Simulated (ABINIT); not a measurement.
**Cu2O (Cuprite): G0W0 with ABINIT, start to end**

How does a plane-wave GW calculation on Cu2O (Cuprite) run from the first input to the gap?

Main program and level: ABINIT 10.8.3; LDA and many-body steps on it, plane waves.

The database entry behind the starting cell differs from later determinations by our own check (0.1 to 0.3 % short, probably kX units), so it need not match the best structure at ambient conditions.

**1. The structure**

It takes space group Pn-3m (No. 224, cubic). The conventional cell has a = 4.260 Å, b = 4.260 Å, c = 4.260 Å, α = 90.00°, β = 90.00°, γ = 90.00°. Nearest to Cu lie 2 O at 1.84 Å. Nearest to O lie 4 Cu at 1.84 Å. Farther neighbours and most contacts between anions are not listed.

The cell and positions come from the Crystallography Open Database and are kept as given unless a step says otherwise.

**2. Ground state**

This step: ABINIT 10.8.3; DFT, LDA, plane waves, norm-conserving pseudopotentials.

The ground-state density comes first.

The input, run.abi:

```
acell 3*1.0 Angstrom
rprim 
  4.260000000000 0.000000000000 0.000000000000
  0.000000000000 4.260000000000 0.000000000000
  0.000000000000 0.000000000000 4.260000000000
ntypat 2
znucl 29 8
natom 6
typat 1 1 1 1 2 2
xred 
  0.250000000000 0.250000000000 0.250000000000
  0.250000000000 0.750000000000 0.750000000000
  0.750000000000 0.750000000000 0.250000000000
  0.750000000000 0.250000000000 0.750000000000
  0.000000000000 0.000000000000 0.000000000000
  0.500000000000 0.500000000000 0.500000000000
pp_dirpath "pseudos"
pseudos "Cu.upf, O.upf"
ecut 38
ngkpt 6 6 6
nshiftk 1
shiftk 0 0 0
kptopt 1
chksymbreak 0
nband 51
occopt 1
tolvrs 1e-10
nstep 60
prtwf 0
optforces 0
optstress 0
indata_prefix "in"
outdata_prefix "out"
tmpdata_prefix "tmp"
```

Command:

```sh
$ OMP_NUM_THREADS=1 mpirun -n 4 abinit run.abi > log
```

Numbers of over 12 decimals in the logs are rounded to 6 here.

What it wrote:

```text
.Version 10.8.3 of ABINIT. v10.8.2 released Aug 2026.

 Symmetries : space group Pn -3 m (#224); Bravais cP (primitive cubic)
================================================================================
 Values of the parameters that define the memory need of the present run
     intxc =       0    ionmov =       0      iscf =       7    lmnmax =       6
     lnmax =       6     mgfft =      48  mpssoang =       3    mqgrid =    3001
     natom =       6  nloc_mem =       1    nspden =       1   nspinor =       1
    nsppol =       1      nsym =      48    n1xccc =    2501    ntypat =       2
    occopt =       1   xclevel =       1
-    mband =          51        mffmem =           1         mkmem =           5
       mpw =        5868          nfft =      110592          nkpt =          20
================================================================================
  Rough estimation (10% accuracy) of disk space for files :
================================================================================

--------------------------------------------------------------------------------
------------- Echo of variables that govern the present computation ------------
--------------------------------------------------------------------------------
 -outvars: echo values of preprocessed input variables --------
            acell      1.8897261259E+00  1.8897261259E+00  1.8897261259E+00 Bohr

      chksymbreak           0
             ecut      3.80000000E+01 Hartree
-          fftalg         312

              ixc       -1012
              kpt      0.00000000E+00  0.00000000E+00  0.00000000E+00
                       1.66666667E-01  0.00000000E+00  0.00000000E+00
                       3.33333333E-01  0.00000000E+00  0.00000000E+00
                       5.00000000E-01  0.00000000E+00  0.00000000E+00
                       1.66666667E-01  1.66666667E-01  0.00000000E+00
                       3.33333333E-01  1.66666667E-01  0.00000000E+00
                       5.00000000E-01  1.66666667E-01  0.00000000E+00
                       3.33333333E-01  3.33333333E-01  0.00000000E+00
                       5.00000000E-01  3.33333333E-01  0.00000000E+00
   [... 9 further rows ...]
                       5.00000000E-01  5.00000000E-01  3.33333333E-01
                       5.00000000E-01  5.00000000E-01  5.00000000E-01
         kptrlatt        6    0    0      0    6    0      0    0    6
          kptrlen      4.83013998E+01
P           mkmem           5
            natom           6
            nband          51
            ngfft          48      48      48
             nkpt          20
            nstep          60
             nsym          48
           ntypat           2
              occ      2.000000  2.000000  2.000000  2.000000  2.000000  2.000000
                       2.000000  2.000000  2.000000  2.000000  2.000000  2.000000
                       2.000000  2.000000  2.000000  2.000000  2.000000  2.000000
                       2.000000  2.000000  2.000000  2.000000  2.000000  2.000000
                       2.000000  2.000000  2.000000  2.000000  2.000000  2.000000
                       2.000000  2.000000  2.000000  2.000000  2.000000  2.000000
                       2.000000  2.000000  2.000000  2.000000  2.000000  2.000000
                       2.000000  2.000000  0.000000  0.000000  0.000000  0.000000
[...]
optforces           0
        optstress           0
            prtwf           0
            rprim      4.2600000000E+00  0.0000000000E+00  0.0000000000E+00
[...]
spgroup         224

           tolvrs      1.00000000E-10

             xred      2.5000000000E-01  2.5000000000E-01  2.5000000000E-01
[...]
znucl       29.00000    8.00000

================================================================================

 chkinp: Checking input parameters for consistency.

================================================================================
== DATASET  1 ==================================================================
-   mpi_nproc: 4, omp_nthreads: 1 (-1 if OMP is not activated)

--- !DatasetInfo
iteration_state: {dtset: 1, }
dimensions: {natom: 6, nkpt: 20, mband: 51, nsppol: 1, nspinor: 1, nspden: 1, mpw: 5868, }
cutoff_energies: {ecut:  38.0, pawecutdg:  -1.0, }
electrons: {nelect:   8.80000000E+01, charge:   0.00000000E+00, occopt:   1.00000000E+00, tsmear:   1.00000000E-02, }

 Real(R)+Recip(G) space primitive vectors, cartesian coordinates (Bohr,Bohr^-1):
 R(1)=  8.0502333  0.0000000  0.0000000  G(1)=  0.1242200  0.0000000  0.0000000
 R(2)=  0.0000000  8.0502333  0.0000000  G(2)=  0.0000000  0.1242200  0.0000000
 R(3)=  0.0000000  0.0000000  8.0502333  G(3)=  0.0000000  0.0000000  0.1242200
 Unit cell volume ucvol=  5.2170548E+02 bohr^3
 Angles (23,13,12)=  9.00000000E+01  9.00000000E+01  9.00000000E+01 degrees

 getcut: wavevector=  0.0000  0.0000  0.0000  ngfft=  48  48  48
         ecut(hartree)=     38.000   => boxcut(ratio)=   2.14870

--- Pseudopotential description ------------------------------------------------
- Cu Generated using ONCVPSP code by D. R. Hamann
- 29.00000  19.00000  180309                  znucl, zion, pspdat
12 -1012 2 -1 1456                            pspcod,pspxc,lmax,lloc,mmax
     nproj     2     2     2
  pspatm : epsatm=   21.75811831
         --- l  ekb(1:nproj) -->
[...]
pspatm: atomic psp has been read  and splines computed

- O Generated using ONCVPSP code by D. R. Hamann
-  8.00000   6.00000  201201                  znucl, zion, pspdat
12 -1012 2 -1 926                             pspcod,pspxc,lmax,lloc,mmax
     nproj     2     2     1
  pspatm : epsatm=    6.27558587
         --- l  ekb(1:nproj) -->
[...]
2   -1.033686
 pspatm: atomic psp has been read  and splines computed

   8.76336076E+03                                ecore*ucvol(ha*bohr**3)
--------------------------------------------------------------------------------

_setup2: Arith. and geom. avg. npw (full set) are    5836.662    5836.634

================================================================================

--- !BeginCycle
iteration_state: {dtset: 1, }
solver: {iscf: 7, nstep: 60, nline: 4, wfoptalg: 0, }
tolerances: {tolvrs: 1.00E-10, }

     iter   Etot(hartree)      deltaE(h)  residm     vres2
 ETOT  1  -784.14639239281    -7.841E+02 3.259E-01 9.861E+03
 ETOT  2  -782.04299553574     2.103E+00 1.081E-01 2.921E+04
 ETOT  3  -789.81739263727    -7.774E+00 1.300E-01 2.800E+03
 ETOT  4  -790.23134401585    -4.140E-01 4.800E-02 1.651E+03
 ETOT  5  -790.53440186228    -3.031E-01 3.593E-03 6.741E+02
 ETOT  6  -790.73964943487    -2.052E-01 1.744E-03 7.631E+01
 ETOT  7  -790.76195114226    -2.230E-02 7.934E-04 1.218E+01
 ETOT  8  -790.76639522839    -4.444E-03 5.165E-04 2.396E-01
 ETOT  9  -790.76648162721    -8.640E-05 6.415E-04 1.507E-02
 ETOT 10  -790.76648638623    -4.759E-06 3.068E-04 1.041E-03
 ETOT 11  -790.76648674000    -3.538E-07 4.627E-04 3.888E-05
 ETOT 12  -790.76648675207    -1.207E-08 3.666E-04 5.637E-06
 ETOT 13  -790.76648675405    -1.977E-09 4.995E-04 9.629E-08
 ETOT 14  -790.76648675411    -6.116E-11 2.879E-04 7.185E-11

 At SCF step   14       vres2   =  7.18E-11 < tolvrs=  1.00E-10 =>converged.

--- !ResultsGS
iteration_state: {dtset: 1, }
comment   : Summary of ground state results
lattice_vectors:
- [  8.0502333,   0.0000000,   0.0000000, ]
- [  0.0000000,   8.0502333,   0.0000000, ]
- [  0.0000000,   0.0000000,   8.0502333, ]
lattice_lengths: [   8.05023,    8.05023,    8.05023, ]
lattice_angles: [ 90.000,  90.000,  90.000, ] # degrees, (23, 13, 12)
lattice_volume:   5.2170548E+02
convergence: {deltae: -6.116E-11, res2:  7.185E-11, residm:  2.879E-04, diffor:  0.000E+00, }
etotal    :  -7.90766487E+02
entropy   :   0.00000000E+00
fermie    :   2.10374733E-01
cartesian_stress_tensor: null
pressure_GPa: null
xred      :
- [  2.5000E-01,   2.5000E-01,   2.5000E-01, Cu]
- [  2.5000E-01,   7.5000E-01,   7.5000E-01, Cu]
- [  7.5000E-01,   7.5000E-01,   2.5000E-01, Cu]
- [  7.5000E-01,   2.5000E-01,   7.5000E-01, Cu]
- [  0.0000E+00,   0.0000E+00,   0.0000E+00,  O]
- [  5.0000E-01,   5.0000E-01,   5.0000E-01,  O]
cartesian_forces: null
force_length_stats: {min: null, max: null, mean: null, }

 Integrated electronic density in atomic spheres:
 ------------------------------------------------
 Atom  Sphere_radius  Integrated_density
[...]
================================================================================

 ----iterations are completed or convergence reached----

 Mean square residual over all n,k,spin=   57.627E-08; max=  28.793E-05
 reduced coordinates (array xred) for    6 atoms
[...]
0.750000000000      0.750000000000      0.250000000000
       0.750000000000      0.250000000000      0.750000000000
       0.000000000000      0.000000000000      0.000000000000
       0.500000000000      0.500000000000      0.500000000000
 rms dE/dt=  0.0000E+00; max dE/dt=  0.0000E+00; dE/dt below (all hartree)
    1       0.000000000000      0.000000000000      0.000000000000
    2       0.000000000000      0.000000000000      0.000000000000
    3       0.000000000000      0.000000000000      0.000000000000
    4       0.000000000000      0.000000000000      0.000000000000
    5       0.000000000000      0.000000000000      0.000000000000
    6       0.000000000000      0.000000000000      0.000000000000

 cartesian coordinates (angstrom) at end:
    1      1.065000     1.065000     1.065000
    2      1.065000     3.195000     3.195000
    3      3.195000     3.195000     1.065000
    4      3.195000     1.065000     3.195000
    5      0.000000     0.000000     0.000000
    6      2.130000     2.130000     2.130000
 length scales=  1.889726125908  1.889726125908  1.889726125908 bohr
              =  1.000000000000  1.000000000000  1.000000000000 angstroms
 prteigrs : about to open file out_EIG
 Fermi (or HOMO) energy (hartree) =   0.21037   Average Vxc (hartree)=  -0.43992
 Eigenvalues (hartree) for nkpt=  20  k points:
 kpt#   1, nband= 51, wtk=  0.00463, kpt=  0.0000  0.0000  0.0000 (reduced coord)
  -3.87814   -3.87807   -3.87807   -3.87807   -2.33609   -2.33557   -2.33557   -2.33557
  -2.32558   -2.32558   -2.32526   -2.32526   -2.32526   -2.32522   -2.32522   -2.32522
  -0.52083   -0.49142   -0.06064   -0.06064   -0.06064    0.02981    0.03038    0.03038
   0.03038    0.10086    0.10086    0.10394    0.10394    0.10394    0.13859    0.13859
   0.14242    0.14242    0.14242    0.14741    0.14741    0.14741    0.15692    0.15692
   0.15692    0.21037    0.21037    0.21037    0.22904    0.25425    0.25425    0.49766
   0.49766    0.49766    0.54945
 prteigrs : prtvol=0 or 1, do not print more k-points.

--- !EnergyTerms
iteration_state     : {dtset: 1, }
comment             : Components of total free energy in Hartree
kinetic             :  3.70169259122560E+02
hartree             :  2.78384557551783E+02
xc                  : -1.00265602295493E+02
Ewald energy        : -4.50188719933663E+02
psp_core            :  1.67975248079949E+01
local_psp           : -7.65600981421482E+02
non_local_psp       : -1.40062524585810E+02
total_energy        : -7.90766486754111E+02
total_energy_eV     : -2.15178523014435E+04
band_energy         : -8.36920229373787E+01

== END DATASET(S) ==============================================================
================================================================================

 -outvars: echo values of variables after computation  --------
           etotal     -7.9076648675E+02
            nband          51
             nkpt          20
          spgroup         224
 [... the other variables as echoed above ...]

 Calculation completed.
```

Run time: 71 s. Hardware: 4 MPI ranks of Arm Neoverse V2, shared host; peak memory 0.42 GiB; 4.7 min of CPU time.

Numbers from this step:

| Quantity | Value |
| --- | --- |
| total energy | -21517.8523 eV |
| gap | 0.5080 eV |
| k of the valence top | 0, 0, 0 |
| k of the conduction bottom | 0, 0, 0 |
| least direct gap | 0.5080 eV |

The gap is direct, at Γ.

(Part 1 of 3 ends here.)

[Paths, hosts, dates, memory and timing lines, banners, echoed tables and standing remarks are left out of the program output.]

[Logs are printed without paths, hosts, clocks, repeated set-up lines and the standing remarks that a program may print on its own settings, such as how far it seeks lower states.]

[Runs of the session that timed out or met a known fault of the program may be left out.]

[Hosts, paths, dates, database ids (printed as entryN), source tags and the programs' standing remarks are cut or masked in the printed files.]

[G0W0 gaps are taken among the corrected bands and points alone; a level outside them can change the order at an edge.]

[Where the unnamed code stands beside ABINIT at settings called matched, ABINIT's density can come from a denser mesh and the files from another edition; pairs whose starting gaps differed by over 0.03 eV were left out, so agreement reads better than it is.]
